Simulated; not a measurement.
# Starting-point dependence of the GW gap of SiO2 (Ima2)

One-shot GW is not self-consistent; how far does the start matter for SiO2 (Ima2)?

Calculated with an electronic-structure code; G0W0 on several functionals, plane waves, PAW.

**1. The starting structure**

Symmetry: Ima2, No. 46, orthorhombic system. The conventional cell has a = 10.217 Å, b = 7.958 Å, c = 4.957 Å, α = 90.00°, β = 90.00°, γ = 90.00°. Nearest to Si lie 4 O at 1.61 to 1.62 Å. Nearest to O lie 2 Si at 1.62 Å. Nearest to O lie 2 Si at 1.61 Å. Farther neighbours and most contacts between anions are not listed.

Coordinates:

```cif
data_structure
_symmetry_space_group_name_H-M 'Ima2'
_symmetry_Int_Tables_number 46
_cell_length_a 10.2170
_cell_length_b 7.9579
_cell_length_c 4.9565
_cell_angle_alpha 90.000
_cell_angle_beta 90.000
_cell_angle_gamma 90.000
_cell_volume 402.99
loop_
_atom_site_label
_atom_site_type_symbol
_atom_site_symmetry_multiplicity
_atom_site_Wyckoff_symbol
_atom_site_fract_x
_atom_site_fract_y
_atom_site_fract_z
_atom_site_occupancy
Si1 Si 8 c 0.89817 0.35660 0.50000 1
O1 O 8 c 0.92067 0.19059 0.31523 1
O2 O 4 b 0.75000 0.42453 0.45843 1
O3 O 4 a 0.00000 0.50000 0.40569 1
```

The cell and positions come from the Crystallography Open Database and are kept as given unless a step says otherwise.

**2. G0W0 on LDA**

G0W0 replaces the xc potential by the self-energy, built once from these orbitals. Only a window of levels is corrected, while the sums run over the empty bands that the input names. This step takes PAW set soft_1 files.

This step: G0W0 on LDA, plane waves, PAW; PAW set soft_1.

The input, input.yaml:

```yaml
crystal:
  lattice:
    - [-5.1085, 3.97895, 2.47825]
    - [5.1085, -3.97895, 2.47825]
    - [5.1085, 3.97895, -2.47825]
  atoms:
    - { symbol: Si, position: [0.8566, 0.60183, 0.45843] }
    - { symbol: Si, position: [0.1434, 0.39817, 0.54157] }
    - { symbol: Si, position: [0.8566, 0.89817, 0.75477] }
    - { symbol: Si, position: [0.1434, 0.10183, 0.24523] }
    - { symbol: O, position: [0.87536, 0.7641, 0.26992] }
    - { symbol: O, position: [0.49418, 0.60544, 0.73008] }
    - { symbol: O, position: [0.87536, 0.10544, 0.61126] }
    - { symbol: O, position: [0.49418, 0.2641, 0.38874] }
    - { symbol: O, position: [0.9661, 0.79157, 0.67453] }
    - { symbol: O, position: [0.11704, 0.29157, 0.32547] }
    - { symbol: O, position: [0.09431, 0.59431, 0.5] }
    - { symbol: O, position: [0.09431, 0.09431, 0.0] }
kpoints:
  mp_grid: { grid: [4, 4, 4] }
hamiltonian:
  xc: lda
  pseudopotentials: { kind: paw, paw: { folder: soft_1 }, xc_functional: pbe }
scf:
  occupations: { method: fixed }
gw:
  n_empty_bands: 471
  ecut_chi: 102
  qp_bands: [v4, c4]
  qp_kpoints: band_edges
  screening: { model: contour_deformation }
```

On the command line:

```sh
> dft run input.yaml --threads 3 --pin off --max-ram 92160MiB --backend cuda --events-out ev --progress --plain --runs-dir out --devices 1 --max-vram 13GiB
```

Numbers of over 12 decimals in the logs are rounded to 6 here.

The log of the run:

```text
GPUs: using 1 of 1 available (devices: 1).
Engine: dft, x86_64-unknown-linux-gnu
Pseudopotentials: kind: paw
Pseudopotential: Si, paw, valence charge 4, recommended cutoff 420 eV (normal), soft_1/Si.paw
Pseudopotential: O, paw, valence charge 6, recommended cutoff 420 eV (normal), soft_1/O.paw
Functional definition: SPW92
  exchange = slater_x
  correlation = pw_c
device memory: the entry about to start is reckoned to put 3.7 GiB on a device that reports 37.4 GiB free (of which the cap on the GPU budget leaves the run 13.0 GiB)
GPU FFT provider: cuFFT
GPU libraries: cuBLAS 13.8.2, cuFFT 12.4.0, cuSOLVER 12.3.4
Crystal: 12 atoms, lattice volume = 201.496 Å³
Basis set: ecut = 420 eV, 3965 PW (Γ)
Bands: 44, of which v1, the nominal top of the filled ones, is band 32 counted from 1 (31 counted from 0)
Symmetry: 4 space group operations
Space group: Ima2 (ITA 46), of the structure as read, at distance tolerance 5.9e-5 Å
k-points: 18 of 64 (time reversal used)
Non-local potential: Si, projectors of the file, l = 0: 2, l = 1: 2, l = 2: 1
Non-local potential: O, projectors of the file, l = 0: 2, l = 1: 2, l = 2: 1
PAW form: soft (Blöchl's): semilocal exchange-correlation on the pseudo side does not see the compensation charge
PAW frozen core: Si, regenerated for the run's functional, and the local potential with it (the file was generated under x = pbe(κ = 0.804, μ = 0.219515), c = pbe(β = 0.066725))
PAW frozen core: O, regenerated for the run's functional, and the local potential with it (the file was generated under x = pbe(κ = 0.804, μ = 0.219515), c = pbe(β = 0.066725))
PAW one-centre angular grid: Si, 110 points (default); XC on 64 Gauss nodes
PAW one-centre angular grid: O, 110 points (default); XC on 64 Gauss nodes
Initial density: superposition of atomic densities (chi_scale 0.1, normalization cell, long waves kept (reshape's long-wave potential 0.04 eV rms))
Initial wavefunctions: pseudopotential atomic-orbital guess
GPU buffer pool allocated for 110592 grid points (all kernels)
GPU transforms: local potential and band sums: pruned to the plane-wave sphere, on 48×48×48
Functional: x = slater, c = lda
SCF iter   1: F=—  HF=-6896.831460 eV  |F-HF|=—  |Δ(HF+E_count)|=         —  Δρ=1.08e-1  dr2=2.11e1  ethr=3.10e-3  ⟨swp⟩=4.9  Hψ=3246  notcnv=0  defer=148
preconditioner: auto → Resta (q_TF=auto, 2.254 Å⁻¹)  ε∞=2.4  [insulator: Δε(μ)=7.283 eV  Ē_g=17.664 eV  n_scr=44 (ndim 8)  ℏωp=20.9 eV  f_vac=0.247  ε∞_Penn≈2.4]
SCF iter   2: F=—  HF=-6890.914782 eV  |F-HF|=—  |Δ(HF+E_count)|=    5.92e0  Δρ=3.93e-2  dr2=1.25e0  ethr=3.10e-3  ⟨swp⟩=3.9  Hψ=2175  notcnv=0  defer=152
SCF iter   3: F=—  HF=-6890.623517 eV  |F-HF|=—  |Δ(HF+E_count)|=   2.91e-1  Δρ=1.73e-2  dr2=3.70e-1  ethr=1.95e-3  ⟨swp⟩=3.0  Hψ=1188  notcnv=0  defer=172
SCF iter   4: F=—  HF=-6890.538854 eV  |F-HF|=—  |Δ(HF+E_count)|=   8.47e-2  Δρ=1.51e-3  dr2=6.92e-3  ethr=5.78e-4  ⟨swp⟩=3.4  Hψ=1289  notcnv=0  defer=177
SCF iter   5: F=—  HF=-6890.542500 eV  |F-HF|=—  |Δ(HF+E_count)|=   3.65e-3  Δρ=9.17e-4  dr2=1.53e-3  ethr=1.08e-5  ⟨swp⟩=3.6  Hψ=1417  notcnv=0  defer=180
SCF iter   6: F=—  HF=-6890.542715 eV  |F-HF|=—  |Δ(HF+E_count)|=   2.15e-4  Δρ=3.62e-4  dr2=2.71e-4  ethr=2.39e-6  ⟨swp⟩=2.4  Hψ=1261  notcnv=0  defer=180
SCF iter   7: F=—  HF=-6890.542910 eV  |F-HF|=—  |Δ(HF+E_count)|=   1.94e-4  Δρ=6.05e-5  dr2=1.61e-5  ethr=4.24e-7  ⟨swp⟩=2.3  Hψ=1168  notcnv=0  defer=180
SCF iter   8: F=—  HF=-6890.542973 eV  |F-HF|=—  |Δ(HF+E_count)|=   6.31e-5  Δρ=1.30e-5  dr2=6.18e-7  ethr=2.51e-8  ⟨swp⟩=2.0  Hψ=1092  notcnv=0  defer=167
SCF iter   9: F=—  HF=-6890.542976 eV  |F-HF|=—  |Δ(HF+E_count)|=   3.29e-6  Δρ=1.13e-5  dr2=1.99e-7  ethr=1.56e-10  ⟨swp⟩=15.1  Hψ=4452  notcnv=0
SCF iter  10: F=-6890.542976 eV  HF=-6890.542976 eV  |F-HF|=8.23e-9  |Δ(HF+E_count)|=   1.98e-8  Δρ=3.17e-6  dr2=1.64e-8  ethr=1.56e-10  ⟨swp⟩=4.1  Hψ=2402  notcnv=0
SCF 1 converged in 10 iterations: F = -6890.542976 eV  dr2 = 1.64e-8
  greatest PAW one-centre occupation: 0.856 electrons in one spin orbital (limit 2), on the O atom at site 7 (counted from 0), in its partial waves of l = 0
device memory: the entry about to start is reckoned to put 4.7 GiB (of the 4.8 GiB reckoned in all, the device holds 0.1 GiB already) on a device that reports 35.0 GiB free (of which the cap on the GPU budget leaves the run 12.9 GiB)
NSCF: frozen V_eff on 18 k-points
the band table was solved once the SCF had ended and its energy, with any forces and stress, was formed, with the checks that follow a solve (3606 applications of the Hamiltonian). They found nothing against the state; the energy, forces and stress were not computed again (output.eigenvalues in the input reference)
device memory: the entry about to start is reckoned to put 7.4 GiB on a device that reports 35.0 GiB free (of which the cap on the GPU budget leaves the run 13.0 GiB)
NSCF: frozen V_eff on 18 k-points
G₀W₀ screening: q 1/18
[... further progress lines ...]
device memory: the entry about to start is reckoned to put 0.9 GiB on a device that reports 53.8 GiB free (of which the cap on the GPU budget leaves the run 13.0 GiB)
NSCF: frozen V_eff on 1 k-points
device memory: the entry about to start is reckoned to put 0.9 GiB on a device that reports 53.4 GiB free (of which the cap on the GPU budget leaves the run 13.0 GiB)
NSCF: frozen V_eff on 1 k-points
device memory: the entry about to start is reckoned to put 0.9 GiB on a device that reports 53.7 GiB free (of which the cap on the GPU budget leaves the run 13.0 GiB)
NSCF: frozen V_eff on 1 k-points
SCF converged after 10 iterations
Free energy (F): -6890.542976 eV
Harris-Foulkes:  -6890.542976 eV  (|F-HF|=8.23e-9)
Internal energy: -6890.542976 eV  (E = F + TS)
E sigma→0 (E₀):  -6890.542976 eV
Fermi energy:    -0.399585 eV
--- Per-component energies (eV) ---
  E_band       = -459.170943
  E_kinetic    = 1543.949096
  E_local      = -5680.254351  (includes V_loc(G=0)·N_el)
  E_nonlocal   = 527.863614
  E_hartree    = 2222.404762
  E_xc         = -789.611689
  E_vxc        = -919.862545  (∫ρ·V_xc dr)
  E_paw        = -3163.713032  (= ΣΔE_a)
  E_vpaw       = -375.684095  (= ΣTr[D̂ρ^β])
  E_aug_tail   = 0.006818  (compensation charges beyond the density's cutoff)
  E_ewald      = -1552.300889
  E_core_change = 1.112695  (= ΣΔE_core)
  E_smearing   = -0.000000  (= −TS)
  E_closure    = -0.000000  (closes the sum)
  Σ components = -6890.542976   (vs F -6890.542976, Δ=0.00e0)
--- Band table (eV; the first three rows and the last of 18) ---
  k-point 0: bands = [... 28 lower, -1.2637, -1.1095, -0.8448, -0.6832, 5.2285, 8.6747, 8.6933, 8.7502, ... 8 higher]
  k-point 1: bands = [... 28 lower, -1.2822, -1.0408, -0.8134, -0.6249, 5.5983, 7.8210, 8.6565, 8.7221, ... 8 higher]
  k-point 2: bands = [... 28 lower, -1.1184, -1.1121, -0.7222, -0.5875, 6.2869, 6.9121, 8.5869, 8.6902, ... 8 higher]
  k-point 17: bands = [... 28 lower, -1.3955, -0.9810, -0.5105, -0.4875, 7.0862, 7.1689, 7.8616, 8.0395, ... 8 higher]
--- G₀W₀: contour deformation, 5 samples at zero and on the imaginary axis and 2 off it, 64 q-points, 471 empty bands' worth ---
  eigenvalues of the whole cell's RPA ε∞ on this k-mesh (on a slab, of 1 + 4πα/V) = 1.9764, 2.0360, 2.0744; static W/v taken at q = 0 is 0.491199
  bands read: the sum over 503 bands ends inside a degenerate multiplet in 2 slots, whose members it reads at an even weight; the widest, k=7: bands 503 to 504 (counted from 1) at 1/2 each
  gw.qp_kpoints: band_edges: 18 of 18 stored k-points solved, in 1 pass; an edge of the gap read off the rows below is read off those points alone
    ik  band        ε_KS         Σx   Σc(E_QP)       V_xc       Z   E_QP_lin       E_QP  E_QP is
     0    29     -1.2637   -26.0569     4.2260   -20.0979  0.8037    -3.0248    -2.9966  root
     0    30     -1.1095   -26.0577     4.1463   -20.2117  0.8063    -2.8352    -2.8091  root
     0    31     -0.8448   -26.5283     4.1591   -20.7179  0.8066    -2.5198    -2.4960  root
     0    32     -0.6832   -26.2659     4.1405   -20.4691  0.8065    -2.3636    -2.3394  root
     0    33      5.2285    -6.2643    -2.9599   -10.7038  0.8792     6.7194     6.7081  root
     0    34      8.6747    -5.4006    -3.3543   -10.5791  0.8647    10.5209    10.4988  root
     0    35      8.6933    -5.8934    -3.2225   -10.8336  0.8763    10.4291    10.4109  root
     0    36      8.7502    -8.7380    -3.7897   -14.7399  0.8518    10.9979    10.9623  root
     1    29     -1.2822   -26.0168     4.2017   -20.0810  0.8044    -3.0443    -3.0163  root
     1    30     -1.0408   -26.3396     4.1623   -20.5014  0.8060    -2.7417    -2.7167  root
     1    31     -0.8134   -26.3972     4.1416   -20.5964  0.8069    -2.4966    -2.4725  root
     1    32     -0.6249   -26.3349     4.1382   -20.5482  0.8068    -2.2972    -2.2734  root
     1    33      5.5983    -6.5474    -2.9828   -11.0668  0.8765     7.1474     7.1349  root
     1    34      7.8210    -6.2222    -2.9776   -10.8439  0.8723     9.4815     9.4650  root
     1    35      8.6565    -7.2252    -3.9059   -13.2952  0.8574    10.8530    10.8205  root
     1    36      8.7221    -6.3744    -3.5769   -11.9457  0.8614    10.7433    10.7165  root
     2    29     -1.1184   -26.2945     4.1858   -20.4116  0.8055    -2.8415    -2.8155  root
     2    30     -1.1121   -26.2578     4.1659   -20.3935  0.8060    -2.8363    -2.8105  root
     2    31     -0.7222   -26.4380     4.1258   -20.6651  0.8072    -2.3928    -2.3693  root
     2    32     -0.5875   -26.3650     4.1342   -20.5885  0.8070    -2.2532    -2.2297  root
     2    33      6.2869    -7.6619    -3.2757   -12.7190  0.8664     8.0867     8.0683  root
     2    34      6.9121    -5.1411    -2.5734    -9.0592  0.8837     8.2665     8.2568  root
     2    35      8.5869    -7.6117    -3.7624   -13.4900  0.8570    10.7337    10.7027  root
     2    36      8.6902    -6.8872    -3.8893   -12.9390  0.8587    10.8848    10.8527  root
[...]
17    29     -1.3955   -25.8209     4.1674   -19.9142  0.8055    -3.1628    -3.1346  root
    17    30     -0.9810   -26.5749     4.1910   -20.7216  0.8056    -2.6677    -2.6432  root
    17    31     -0.5105   -26.4326     4.1347   -20.6618  0.8073    -2.1696    -2.1465  root
    17    32     -0.4875   -26.6475     4.1377   -20.8833  0.8075    -2.1366    -2.1140  root
    17    33      7.0862    -7.9279    -3.3271   -13.1166  0.8634     8.9693     8.9478  root
    17    34      7.1689    -7.0701    -3.1143   -11.9223  0.8670     8.9250     8.9068  root
    17    35      7.8616    -4.7100    -2.6141    -8.6928  0.8831     9.2410     9.2303  root
    17    36      8.0395    -7.7468    -3.3090   -12.9888  0.8603     9.9970     9.9725  root
```

Run time: 66 s. Hardware: 1 × NVIDIA H100 80GB HBM3 (shared by 6 runs) with 3 threads of AMD EPYC 7R13 (Zen 3), shared host; peak memory 2.4 GiB.

Numbers from this step:

```
bands summed                                 : 503
RPA ε∞ on this mesh (eigenvalues)            : 1.976, 2.036, 2.074
plane waves in the screening matrix          : 483
q-points in the mesh                         : 64
G0W0 gap on the mesh                         : 8.716 eV
k of the valence top                         : 0, -0.5, -0.5
k of the conduction bottom                   : 0, 0, 0
starting gap on the mesh                     : 5.628 eV
Z at the valence top                         : 0.8071
Z at the conduction bottom                   : 0.8792
least direct G0W0 gap on the computed points : 9.048 eV
```

The gap on the mesh goes from 5.63 eV to 8.72 eV, a correction of +3.09 eV. Between the two edge states, bare exchange in place of the xc potential would open the gap by 10.20 eV, and correlation takes back 7.11 eV.

(Continued in part 2 of 2.)

[Paths, hosts, dates, memory and timing lines, banners, echoed tables and standing remarks are left out of the program output.]

[Logs are printed without paths, hosts, clocks, repeated set-up lines and the standing remarks that a program may print on its own settings, such as how far it seeks lower states.]

[Runs of the session that timed out or met a known fault of the program may be left out.]

[Cells called generated may have been cut or substituted from an entry of the Crystallography Open Database or the Materials Project.]

[Hosts, paths, dates, database ids (printed as entryN), source tags and the programs' standing remarks are cut or masked in the printed files.]
